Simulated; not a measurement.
## Charge state +1 of V_Y in YF3 (Pnma)

Wanted: the geometry of V_Y at charge +1 in YF3 (Pnma), and the states that it brings. We take a cell of 64 host atoms with 1 Y taken out.

Method: plane-wave PAW DFT, PBEsol and r2SCAN; relaxation and single points of a defect supercell at fixed charge in a uniform background.

## Step 1: The structure

The cell holds 63 atoms: 15 Y and 48 F. Cell: a = 9.320 Å, b = 9.320 Å, c = 8.738 Å, α = 90.0°, β = 90.0°, γ = 85.6°. It derives from YF3 (space group Pnma). Nearest the centre at fractional (0.560, 0.690, 0.719): F53 at 2.28 Å, F41 at 2.28 Å, F57 at 2.28 Å, F44 at 2.28 Å, F61 at 2.28 Å, F48 at 2.29 Å, F46 at 2.30 Å, F63 at 2.30 Å. The cell carries charge +1.

As a file:

```xyz
63
Lattice="6.3310 6.8394 0.0000 -6.3310 6.8394 0.0000 0.0000 0.0000 8.7381" Properties=species:S:1:pos:R:3 pbc="T T T"
Y    -2.3368    5.1295    4.1010
Y     3.9943    5.1295    4.1010
Y    -0.8287    1.7098    1.9165
Y    -0.8287    8.5492    1.9165
Y     0.8287    5.1295    2.4525
Y     0.8287   11.9689    2.4525
Y    -3.9943    8.5492    0.2680
Y     2.3368    8.5492    0.2680
F     1.0450    2.9878    1.6515
F     1.0450    9.8272    1.6515
F     2.1205    3.8515    3.8360
F     2.1205   10.6909    3.8360
F    -2.1205    7.2712    0.5330
F     4.2105    7.2712    0.5330
F    -1.0450    6.4075    2.7175
F     5.2860    6.4075    2.7175
F    -3.0192    8.5492    2.5753
F     3.3118    8.5492    2.5753
F    -0.1463    5.1295    0.3908
F    -0.1463   11.9689    0.3908
F     0.1463    1.7098    3.9782
F     0.1463    8.5492    3.9782
F    -3.3118    5.1295    1.7937
F     3.0192    5.1295    1.7937
F    -5.2860    7.2712    1.6515
F     1.0450    7.2712    1.6515
F    -4.2105    6.4075    3.8360
F     2.1205    6.4075    3.8360
F    -2.1205    2.9878    0.5330
F    -2.1205    9.8272    0.5330
F    -1.0450    3.8515    2.7175
F    -1.0450   10.6909    2.7175
Y    -2.3368    5.1295    8.4700
Y     3.9943    5.1295    8.4700
Y    -0.8287    1.7098    6.2855
Y     0.8287    5.1295    6.8216
Y     0.8287   11.9689    6.8216
Y    -3.9943    8.5492    4.6370
Y     2.3368    8.5492    4.6370
F     1.0450    2.9878    6.0206
F     1.0450    9.8272    6.0206
F     2.1205    3.8515    8.2051
F     2.1205   10.6909    8.2051
F    -2.1205    7.2712    4.9020
F     4.2105    7.2712    4.9020
F    -1.0450    6.4075    7.0865
F     5.2860    6.4075    7.0865
F    -3.0192    8.5492    6.9444
F     3.3118    8.5492    6.9444
F    -0.1463    5.1295    4.7598
F    -0.1463   11.9689    4.7598
F     0.1463    1.7098    8.3472
F     0.1463    8.5492    8.3472
F    -3.3118    5.1295    6.1627
F     3.0192    5.1295    6.1627
F    -5.2860    7.2712    6.0206
F     1.0450    7.2712    6.0206
F    -4.2105    6.4075    8.2051
F     2.1205    6.4075    8.2051
F    -2.1205    2.9878    4.9020
F    -2.1205    9.8272    4.9020
F    -1.0450    3.8515    7.0865
F    -1.0450   10.6909    7.0865
```

The host's dielectric constants go in as inputs: (2.82, 2.74, 2.68) for the electrons alone, (10.04, 9.91, 15.72) with the ions, from a response run on this crystal (DFPT, PBEsol) at that run's own cell.

The cell's shortest repeat is 8.7 Å.

The total moment is held at 2 μB.

## Step 2: Relaxation, PBEsol

Random displacements of about 0.05 Å break the site symmetry at the start, so that the relaxation can reach a distorted minimum if there is one. Forces are taken at one point at (¼, ¼, ¼). The cell holds 1 electron fewer than the neutral one, with a uniform background that keeps it neutral on the whole. The moment is locked at 2 μB to get this spin state; other moments, where tried, are runs of their own.

Contents of qp1_M2.relax/input.yaml:

```yaml
crystal:
  lattice:
    - [6.33103595, 6.83936158, 0.0]
    - [-6.33103595, 6.83936158, 0.0]
    - [0.0, 0.0, 4.36903083]
  atoms:
    - { symbol: "Y", position: [0.19045052, 0.55954948, 0.93865484] }
    - { symbol: "Y", position: [0.69045052, 0.05954948, 0.93865484] }
    - { symbol: "Y", position: [0.05954948, 0.19045052, 0.43865484] }
    - { symbol: "Y", position: [0.55954948, 0.69045052, 0.43865484] }
    - { symbol: "Y", position: [0.44045052, 0.30954948, 0.56134516] }
    - { symbol: "Y", position: [0.94045052, 0.80954948, 0.56134516] }
    - { symbol: "Y", position: [0.30954948, 0.94045052, 0.06134516] }
    - { symbol: "Y", position: [0.80954948, 0.44045052, 0.06134516] }
    - { symbol: F, position: [0.30095837, 0.13589913, 0.3780092] }
    - { symbol: F, position: [0.80095837, 0.63589913, 0.3780092] }
    - { symbol: F, position: [0.44904163, 0.11410087, 0.8780092] }
    - { symbol: F, position: [0.94904163, 0.61410087, 0.8780092] }
    - { symbol: F, position: [0.36410087, 0.69904163, 0.1219908] }
    - { symbol: F, position: [0.86410087, 0.19904163, 0.1219908] }
    - { symbol: F, position: [0.38589913, 0.55095837, 0.6219908] }
    - { symbol: F, position: [0.88589913, 0.05095837, 0.6219908] }
    - { symbol: F, position: [0.38655222, 0.86344778, 0.58945129] }
    - { symbol: F, position: [0.88655222, 0.36344778, 0.58945129] }
    - { symbol: F, position: [0.36344778, 0.38655222, 0.08945129] }
    - { symbol: F, position: [0.86344778, 0.88655222, 0.08945129] }
    - { symbol: F, position: [0.13655222, 0.11344778, 0.91054871] }
    - { symbol: F, position: [0.63655222, 0.61344778, 0.91054871] }
    - { symbol: F, position: [0.11344778, 0.63655222, 0.41054871] }
    - { symbol: F, position: [0.61344778, 0.13655222, 0.41054871] }
    - { symbol: F, position: [0.11410087, 0.94904163, 0.3780092] }
    - { symbol: F, position: [0.61410087, 0.44904163, 0.3780092] }
    - { symbol: F, position: [0.13589913, 0.80095837, 0.8780092] }
    - { symbol: F, position: [0.63589913, 0.30095837, 0.8780092] }
    - { symbol: F, position: [0.05095837, 0.38589913, 0.1219908] }
    - { symbol: F, position: [0.55095837, 0.88589913, 0.1219908] }
    - { symbol: F, position: [0.19904163, 0.36410087, 0.6219908] }
    - { symbol: F, position: [0.69904163, 0.86410087, 0.6219908] }
  supercell: [1, 1, 2]
  defects: [{ vacancy: 35 }]
total_charge: 1
basis:
  ecutwfc: 420
  xc_grid: 2
hamiltonian:
  xc: pbesol
kpoints:
  mp_grid: { grid: [1, 1, 1], shift: [0.25, 0.25, 0.25] }
magnetization:
  spin_polarized: true
  initial_magnetization: 2
  spin_locking: { lock_magnetization: hard }
scf:
  occupations: { method: fixed }
  max_iter: 100
output:
  forces: true
  charged_corrections: { epsilon: [2.82, 2.74, 2.68], static_epsilon: [10.04, 9.91, 15.72] }
relax:
  f_tol: 0.02
  max_steps: 80
  random_displacement: { amplitude: 0.05, seed: 775 }
checkpoint:
  write: "../qp1_M2.relax.run"
  compress: false
  write_wavefunctions: true
  write_every: 100000
```

Run with:

```bash
dft run input.yaml --threads 8 --pin off --max-ram 14131MiB --backend cpu --events-out ev --progress --plain --runs-dir out
```

Numbers of over 12 decimals in the logs are rounded to 6 here.

The program printed:

```text
[... repeated set-up lines and file paths are left out, and long positions are rounded to six places ...]
Engine: dft, aarch64-unknown-linux-gnu
Pseudopotentials: kind: paw
Pseudopotential: Y, paw, valence charge 11, recommended cutoff 420 eV (normal), Y.paw
Pseudopotential: F, paw, valence charge 7, recommended cutoff 420 eV (normal), F.paw
Functional definition: PBEsol
  exchange = pbesol_x
  correlation = pbesol_c
Crystal: 63 atoms, lattice volume = 756.720 Å³
Basis set: ecut = 420 eV, 14795 PW (Γ), exchange–correlation on 128×128×120 points (8 copies of the dense FFT grid, shifted against one another)
Bands: 314, of which v1, the nominal top of the filled ones, is band 250 counted from 1 (249 counted from 0)
Symmetry: 1 space group operations
k-points: 1
Non-local potential: Y, projectors of the file, l = 0: 3, l = 1: 2, l = 2: 2, l = 3: 1
Non-local potential: F, projectors of the file, l = 0: 2, l = 1: 2, l = 2: 1
PAW form: soft (Blöchl's): semilocal exchange-correlation on the pseudo side does not see the compensation charge
PAW frozen core: Y, regenerated for the run's functional, and the local potential with it (the file was generated under x = pbe(κ = 0.804, μ = 0.219515), c = pbe(β = 0.066725))
PAW frozen core: F, regenerated for the run's functional, and the local potential with it (the file was generated under x = pbe(κ = 0.804, μ = 0.219515), c = pbe(β = 0.066725))
PAW one-centre angular grid: Y, 590 points (default); XC on 64 Gauss nodes
PAW one-centre angular grid: F, 110 points (default); XC on 64 Gauss nodes
Initial density: superposition of atomic densities (chi_scale 0.1, normalization cell, long waves kept (reshape's long-wave potential 0.63 eV rms))
Starting moments: Σ|m| = 2 μB on 63 of 63 sites
Initial wavefunctions: pseudopotential atomic-orbital guess
Functional: x = pbesol(κ = 0.804, μ = 0.123457), c = pbesol(β = 0.046)
SCF iter   1: F=—  HF=-95497.343975 eV  |F-HF|=—  |Δ(HF+E_count)|=         —  Δρ=7.55e-2 (↑5.99e-2 ↓7.55e-2)  dr2=1.73e2  dr2_m=1.94e0  M=2.000 μB ∫|m|=2.144 μB  β_m=0.30  ethr=3.10e-3  ⟨swp⟩=5.0  Hψ=1849  notcnv=0  defer=119
preconditioner: auto → Resta (q_TF=auto, 2.546 Å⁻¹)  ε∞=4.4  [insulator: Δε(μ)=0.142 eV  Ē_g=15.760 eV  n_scr=218 (ndim 8)  ℏωp=29.3 eV  f_vac=0.008  ε∞_Penn≈4.4]
spin=Collinear: Resta preconditioning applied to the charge; magnetization (m = ρ↑ − ρ↓) channel mixes plain (no charge-response kernel on spin).
SCF iter   2: F=—  HF=-95477.595045 eV  |F-HF|=—  |Δ(HF+E_count)|=    1.97e1  Δρ=5.95e-2 (↑3.57e-2 ↓5.95e-2)  dr2=8.63e1  dr2_m=2.09e0  M=2.000 μB ∫|m|=2.223 μB  β_m=0.31  ethr=3.10e-3  ⟨swp⟩=3.0  Hψ=1320  notcnv=0  defer=122
SCF iter   3: F=—  HF=-95472.619689 eV  |F-HF|=—  |Δ(HF+E_count)|=    4.98e0  Δρ=5.06e-2 (↑3.14e-2 ↓5.06e-2)  dr2=5.58e1  dr2_m=1.31e0  M=2.000 μB ∫|m|=2.162 μB  β_m=0.31  ethr=3.10e-3  ⟨swp⟩=2.5  Hψ=1151  notcnv=0  defer=118
SCF iter   4: F=—  HF=-95469.050483 eV  |F-HF|=—  |Δ(HF+E_count)|=    3.57e0  Δρ=5.73e-2 (↑3.42e-2 ↓5.73e-2)  dr2=7.00e1  dr2_m=2.22e0  M=2.000 μB ∫|m|=2.197 μB  β_m=0.26  ethr=3.10e-3  ⟨swp⟩=3.0  Hψ=979  notcnv=0  defer=118
SCF iter   5: F=—  HF=-95466.382161 eV  |F-HF|=—  |Δ(HF+E_count)|=    2.67e0  Δρ=4.01e-2 (↑2.49e-2 ↓4.01e-2)  dr2=3.45e1  dr2_m=1.19e0  M=2.000 μB ∫|m|=2.223 μB  β_m=0.43  ethr=3.10e-3  ⟨swp⟩=2.0  Hψ=916  notcnv=0  defer=117
SCF iter   6: F=—  HF=-95467.477097 eV  |F-HF|=—  |Δ(HF+E_count)|=    1.09e0  Δρ=6.31e-2 (↑3.13e-2 ↓6.31e-2)  dr2=8.60e1  dr2_m=2.94e0  M=2.000 μB ∫|m|=2.240 μB  β_m=0.18  ethr=3.10e-3  ⟨swp⟩=3.0  Hψ=998  notcnv=0  defer=120  recentre
SCF iter   7: F=—  HF=-95465.423826 eV  |F-HF|=—  |Δ(HF+E_count)|=    2.05e0  Δρ=3.98e-2 (↑2.24e-2 ↓3.98e-2)  dr2=2.97e1  dr2_m=1.69e0  M=2.000 μB ∫|m|=2.554 μB  β_m=0.24  ethr=3.10e-3  ⟨swp⟩=2.0  Hψ=929  notcnv=0  defer=118
SCF iter   8: F=—  HF=-95465.996819 eV  |F-HF|=—  |Δ(HF+E_count)|=   5.73e-1  Δρ=5.24e-2 (↑2.89e-2 ↓5.24e-2)  dr2=5.88e1  dr2_m=1.90e0  M=2.000 μB ∫|m|=2.235 μB  β_m=0.19  ethr=3.10e-3  ⟨swp⟩=2.5  Hψ=603  notcnv=0  defer=117
SCF iter   9: F=—  HF=-95464.119608 eV  |F-HF|=—  |Δ(HF+E_count)|=    1.88e0  Δρ=2.75e-2 (↑1.73e-2 ↓2.75e-2)  dr2=1.44e1  dr2_m=8.89e-1  M=2.000 μB ∫|m|=2.527 μB  β_m=0.21  ethr=3.10e-3  ⟨swp⟩=2.0  Hψ=517  notcnv=0  defer=117
SCF iter  10: F=—  HF=-95463.667867 eV  |F-HF|=—  |Δ(HF+E_count)|=   4.52e-1  Δρ=2.81e-2 (↑1.51e-2 ↓2.81e-2)  dr2=1.53e1  dr2_m=8.10e-1  M=2.000 μB ∫|m|=2.626 μB  β_m=0.25  ethr=2.89e-3  ⟨swp⟩=1.5  Hψ=672  notcnv=0  defer=120
SCF iter  11: F=—  HF=-95464.490472 eV  |F-HF|=—  |Δ(HF+E_count)|=   8.23e-1  Δρ=4.80e-2 (↑2.62e-2 ↓4.80e-2)  dr2=4.99e1  dr2_m=1.76e0  M=2.000 μB ∫|m|=2.249 μB  β_m=0.18  ethr=2.89e-3  ⟨swp⟩=2.0  Hψ=519  notcnv=0  defer=119  recentre
SCF iter  12: F=—  HF=-95463.234875 eV  |F-HF|=—  |Δ(HF+E_count)|=    1.26e0  Δρ=2.01e-2 (↑1.27e-2 ↓2.01e-2)  dr2=5.21e0  dr2_m=8.88e-1  M=2.000 μB ∫|m|=3.440 μB  β_m=0.21  ethr=2.89e-3  ⟨swp⟩=1.5  Hψ=673  notcnv=0  defer=121
SCF iter  13: F=—  HF=-95463.331677 eV  |F-HF|=—  |Δ(HF+E_count)|=   9.68e-2  Δρ=2.70e-2 (↑1.74e-2 ↓2.70e-2)  dr2=1.34e1  dr2_m=1.18e0  M=2.000 μB ∫|m|=3.101 μB  β_m=0.13  ethr=1.04e-3  ⟨swp⟩=2.0  Hψ=517  notcnv=0  defer=117  recentre
SCF iter  14: F=—  HF=-95463.131073 eV  |F-HF|=—  |Δ(HF+E_count)|=   2.01e-1  Δρ=1.91e-2 (↑1.35e-2 ↓1.91e-2)  dr2=5.31e0  dr2_m=8.61e-1  M=2.000 μB ∫|m|=3.528 μB  β_m=0.09  ethr=1.04e-3  ⟨swp⟩=1.5  Hψ=516  notcnv=0  defer=115
SCF iter  15: F=—  HF=-95462.968853 eV  |F-HF|=—  |Δ(HF+E_count)|=   1.62e-1  Δρ=1.46e-2 (↑1.10e-2 ↓1.46e-2)  dr2=2.98e0  dr2_m=5.80e-1  M=2.000 μB ∫|m|=3.459 μB  β_m=0.15  ethr=1.04e-3  ⟨swp⟩=2.0  Hψ=517  notcnv=0  defer=115
SCF iter  16: F=—  HF=-95463.082881 eV  |F-HF|=—  |Δ(HF+E_count)|=   1.14e-1  Δρ=2.65e-2 (↑1.76e-2 ↓2.65e-2)  dr2=1.49e1  dr2_m=7.64e-1  M=2.000 μB ∫|m|=2.531 μB  β_m=0.35  ethr=5.95e-4  ⟨swp⟩=2.0  Hψ=517  notcnv=0  defer=121  recentre
SCF iter  17: F=—  HF=-95463.463179 eV  |F-HF|=—  |Δ(HF+E_count)|=   3.80e-1  Δρ=3.61e-2 (↑2.16e-2 ↓3.61e-2)  dr2=2.60e1  dr2_m=1.04e0  M=2.000 μB ∫|m|=2.305 μB  β_m=0.22  ethr=5.95e-4  ⟨swp⟩=2.5  Hψ=601  notcnv=0  defer=121
SCF iter  18: F=—  HF=-95463.081490 eV  |F-HF|=—  |Δ(HF+E_count)|=   3.82e-1  Δρ=1.63e-2 (↑8.35e-3 ↓1.63e-2)  dr2=3.65e0  dr2_m=4.72e-1  M=2.000 μB ∫|m|=3.348 μB  β_m=0.18  ethr=5.95e-4  ⟨swp⟩=1.5  Hψ=591  notcnv=0  defer=121
SCF iter  19: F=—  HF=-95463.000986 eV  |F-HF|=—  |Δ(HF+E_count)|=   8.05e-2  Δρ=1.61e-2 (↑7.63e-3 ↓1.61e-2)  dr2=2.65e0  dr2_m=5.12e-1  M=2.000 μB ∫|m|=3.480 μB  β_m=0.06  ethr=5.95e-4  ⟨swp⟩=1.5  Hψ=516  notcnv=0  defer=115
[...]
relax step   6: F+E_penalty+E_count = -95464.29802419 eV  Δ(F+E_penalty+E_count) = -4.760e-2 eV  max|allowed force component| = 1.759e-1 eV/Å  Δτ_max = 0.0558 Å  (18 SCF iters, dr2 threshold 4.23e-5 eV, accepted)
relax step   7: F+E_penalty+E_count = -95464.31791748 eV  Δ(F+E_penalty+E_count) = -1.989e-2 eV  max|allowed force component| = 2.003e-1 eV/Å  Δτ_max = 0.1866 Å  (24 SCF iters, dr2 threshold 2.26e-5 eV, accepted)
relax step   8: F+E_penalty+E_count = -95464.34689841 eV  Δ(F+E_penalty+E_count) = -2.898e-2 eV  max|allowed force component| = 1.035e-1 eV/Å  Δτ_max = 0.0779 Å  (21 SCF iters, dr2 threshold 2.94e-5 eV, accepted)
relax step   9: F+E_penalty+E_count = -95464.34968168 eV  Δ(F+E_penalty+E_count) = -2.783e-3 eV  max|allowed force component| = 6.627e-2 eV/Å  Δτ_max = 0.0171 Å  (16 SCF iters, dr2 threshold 2.87e-6 eV, accepted)
relax step  10: F+E_penalty+E_count = -95464.35269178 eV  Δ(F+E_penalty+E_count) = -3.010e-3 eV  max|allowed force component| = 1.389e-2 eV/Å  Δτ_max = 0.0132 Å  (15 SCF iters, dr2 threshold 1.17e-6 eV, accepted)
iter 1 solved again at ethr=9.11e-11 eV; its pass at ethr=3.10e-3 eV (dr2=4.56e-7 eV) is discarded
SCF iter   1: F=—  HF=-95464.352692 eV  |F-HF|=—  |Δ(HF+E_count)|=         —  Δρ=5.87e-6 (↑5.87e-6 ↓4.72e-6)  dr2=4.53e-7  dr2_m=8.63e-8  M=2.000 μB ∫|m|=3.844 μB  β_m=0.30  ethr=9.11e-11  ⟨swp⟩=1.0  Hψ=1514  notcnv=0  defer=118
SCF iter   2: F=—  HF=-95464.352692 eV  |F-HF|=—  |Δ(HF+E_count)|=   1.93e-7  Δρ=3.38e-5 (↑3.38e-5 ↓8.74e-6)  dr2=1.07e-5  dr2_m=1.95e-6  M=2.000 μB ∫|m|=3.844 μB  β_m=0.18  ethr=9.06e-11  ⟨swp⟩=2.0  Hψ=774  notcnv=0  defer=118  recentre
SCF iter   3: F=—  HF=-95464.352692 eV  |F-HF|=—  |Δ(HF+E_count)|=   1.88e-7  Δρ=7.41e-6 (↑7.41e-6 ↓2.66e-6)  dr2=4.87e-7  dr2_m=1.03e-7  M=2.000 μB ∫|m|=3.844 μB  β_m=0.15  ethr=9.06e-11  ⟨swp⟩=2.0  Hψ=790  notcnv=0  defer=118
SCF iter   4: F=—  HF=-95464.352692 eV  |F-HF|=—  |Δ(HF+E_count)|=   1.56e-9  Δρ=3.64e-6 (↑1.73e-6 ↓3.64e-6)  dr2=1.29e-7  dr2_m=2.89e-8  M=2.000 μB ∫|m|=3.844 μB  β_m=0.16  ethr=9.06e-11  ⟨swp⟩=1.0  Hψ=510  notcnv=0  defer=118
SCF iter   5: F=—  HF=-95464.352692 eV  |F-HF|=—  |Δ(HF+E_count)|=   1.66e-8  Δρ=8.68e-6 (↑1.48e-6 ↓8.68e-6)  dr2=7.14e-7  dr2_m=1.25e-7  M=2.000 μB ∫|m|=3.844 μB  β_m=0.11  ethr=2.00e-11  ⟨swp⟩=2.5  Hψ=1115  notcnv=0  recentre
SCF iter   6: F=-95464.352692 eV  HF=-95464.352692 eV  |F-HF|=1.86e-8  |Δ(HF+E_count)|=  1.31e-10  Δρ=1.76e-6 (↑9.51e-7 ↓1.76e-6)  dr2=3.09e-8  dr2_m=7.40e-9  M=2.000 μB ∫|m|=3.844 μB  ethr=2.00e-11  ⟨swp⟩=1.5  Hψ=1147  notcnv=0
SCF 11 converged in 6 iterations: F = -95464.352692 eV  dr2 = 3.09e-8
relax step  11: F+E_penalty+E_count = -95464.35269211 eV  Δ(F+E_penalty+E_count) = -3.299e-7 eV  max|allowed force component| = 1.311e-2 eV/Å  Δτ_max = 0.0000 Å  (6 SCF iters, accepted)
NSCF: frozen V_eff on 1 k-points
the band table was solved once a step of the walk had ended and its energy, with any forces and stress, was formed, with the checks that follow a solve (2666 applications of the Hamiltonian). They found nothing against the state; [...]
SCF converged after 6 iterations
Stability checked in part: among states of this total moment the steps that led to this state did not find it unstable. No probe was made; neither looks for a lower state of another moment (fixed_total_moment; see scf.lower_state_search)
Magnetization: 2.0000 μB (251.0000 up, 249.0000 down)
Absolute magnetization: 3.8561 μB (∫|ρ↑−ρ↓|, with the PAW one-centre terms)
Spin contamination: 0.9790 ħ² per cell (⟨S²⟩ above its minimum at these occupations)
Per-site moments (μB) at R_I (Å): [(-0.00158536, 0.930618), (-0.00173604, 0.930752), (-0.000234725, 0.939721), [... 60 left out ...]
Free energy (F): -95464.352692 eV
Harris-Foulkes:  -95464.352692 eV  (|F-HF|=1.86e-8)
Internal energy: -95464.352692 eV  (E = F + TS)
E sigma→0 (E₀):  -95464.352692 eV
Fermi energy:    4.894385 (↑ 4.868261, ↓ 4.894385) eV
--- Per-component energies (eV) ---
  E_band       = -2748.328727
  E_kinetic    = 14454.438249
  E_local      = -33355.106449  (includes V_loc(G=0)·N_el)
  E_nonlocal   = 4306.546311
  E_hartree    = 11834.786853
  E_xc         = -6359.169581
  E_vxc        = -7852.882835  (∫ρ·V_xc dr)
  E_paw        = -50891.537563  (= ΣΔE_a)
  E_vpaw       = -3970.995808  (= ΣTr[D̂ρ^β])
  E_aug_tail   = 0.097878  (compensation charges beyond the density's cutoff)
  E_ewald      = -35458.677228
  E_core_change = 4.268838  (= ΣΔE_core)
  E_smearing   = -0.000000  (= −TS)
  E_closure    = 0.000000  (closes the sum)
  E_deformation_potential = 16.242552  (in the stress; not in F)
  Σ components = -95464.352692   (vs F -95464.352692, Δ=0.00e0)
--- Forces (eV/Å), atoms counted from 1 ---
  atom   1  Y     -0.00219968    -0.00514047    -0.00263096
  atom   2  Y     -0.00073988    -0.00730714     0.00996035
  [... 10 atoms left out ...]
  atom  13  F     -0.00313481    -0.00066053     0.00343460
  [... 8 atoms left out ...]
  atom  22  F     -0.00103800     0.00127078     0.00220428
  [... 18 atoms left out ...]
  atom  41  F      0.00130365    -0.00867214     0.00491240
  [... 2 atoms left out ...]
  atom  44  F     -0.00258382     0.00104393    -0.00292130
  [... 1 atom left out ...]
  atom  46  F      0.00008378    -0.00070192    -0.00018811
  [... 1 atom left out ...]
  atom  48  F     -0.00980059     0.00080530     0.00420037
  [... 4 atoms left out ...]
  atom  53  F      0.00570964    -0.00764810    -0.00176067
  [... 3 atoms left out ...]
  atom  57  F     -0.00107036     0.00002414     0.00279698
  [... 3 atoms left out ...]
  atom  61  F     -0.00060684     0.00845653     0.00651917
  [... 1 atom left out ...]
  atom  63  F     -0.01056245    -0.00267538    -0.00992144
  max |Σ_I F_I| component: 1.23e-4 eV/Å
--- Charged-cell corrections in eV (Makov–Payne, q = +1.000 e, ε = [10.040, 9.910, 15.720]) ---
  F (periodic)     = -95464.352692  (uncorrected; the corrections below are reported, never added to it)
  E_corr1          = +0.187644  (monopole, q²α_M/2ε̄L, of the cell on which ε is isotropic)
  F Makov-Payne    = -95464.165048  (F + E_corr1; no measured alignment; for a localised charge, not one spread in a band: unchecked)
  no potential alignment in this run, which stands beside a crystal: run the host's input off dft write-host-input, and read the two finished runs by dft place-levels (neither reads a slab, a wire or a sheet, whose cell leaves a vacuum)
--- Band table (eV) ---
  k-point 0 ↑: bands = ["-33.7178", "-33.7041", "-33.5933", "-33.5738", [... 306 left out ...] "14.9895", "15.0241", "15.0412", "15.0693"]
  k-point 0 ↓: bands = ["-33.7176", "-33.7036", "-33.5936", "-33.5751", [... 306 left out ...] "15.0012", "15.0255", "15.0476", "15.0741"]
--- Relaxed structure (11 steps of the walk, 11 accepted, 0 SCFs on fresh bases) ---
  F+E_penalty+E_count = -95464.35269211 eV   max|allowed force component| = 1.311e-2 eV/Å
  atoms:
    - { symbol: Y, position: [0.189535, 0.554893, 0.470757] }
    - { symbol: Y, position: [0.694761, 0.061015, 0.468381] }
    [... 10 atoms left out ...]
    - { symbol: F, position: [0.354575, 0.706925, 0.068102] }
    [... 8 atoms left out ...]
    - { symbol: F, position: [0.650076, 0.600227, 0.430533] }
    [... 18 atoms left out ...]
    - { symbol: F, position: [0.815444, 0.633702, 0.683776] }
    [... 2 atoms left out ...]
    - { symbol: F, position: [0.366068, 0.671802, 0.591217] }
    [... 1 atom left out ...]
    - { symbol: F, position: [0.378520, 0.569074, 0.796437] }
    [... 1 atom left out ...]
    - { symbol: F, position: [0.364756, 0.886623, 0.789835] }
    [... 4 atoms left out ...]
    - { symbol: F, position: [0.634125, 0.604490, 0.974967] }
    [... 3 atoms left out ...]
    - { symbol: F, position: [0.616835, 0.435360, 0.682889] }
    [... 3 atoms left out ...]
    - { symbol: F, position: [0.578049, 0.884297, 0.590053] }
    [... 1 atom left out ...]
    - { symbol: F, position: [0.681520, 0.871749, 0.795397] }
```

It took 5.4 min on 8 threads of Arm Neoverse V1, shared host; peak memory 2.8 GiB; 41 min of CPU time.

(Continued in part 2 of 2.)

[Logs are printed without paths, hosts, clocks, repeated set-up lines and the standing remarks that a program may print on its own settings, such as how far it seeks lower states.]

[Hosts, paths, dates, database ids (printed as entryN), source tags and the programs' standing remarks are cut or masked in the printed files.]

[A defect's name tells the site on which it was built; relaxed atoms can leave that site.]

[For some hosts the program warned that the k-mesh of the response run may be too coarse for force constants and the static dielectric constant; such warnings are not shown here.]
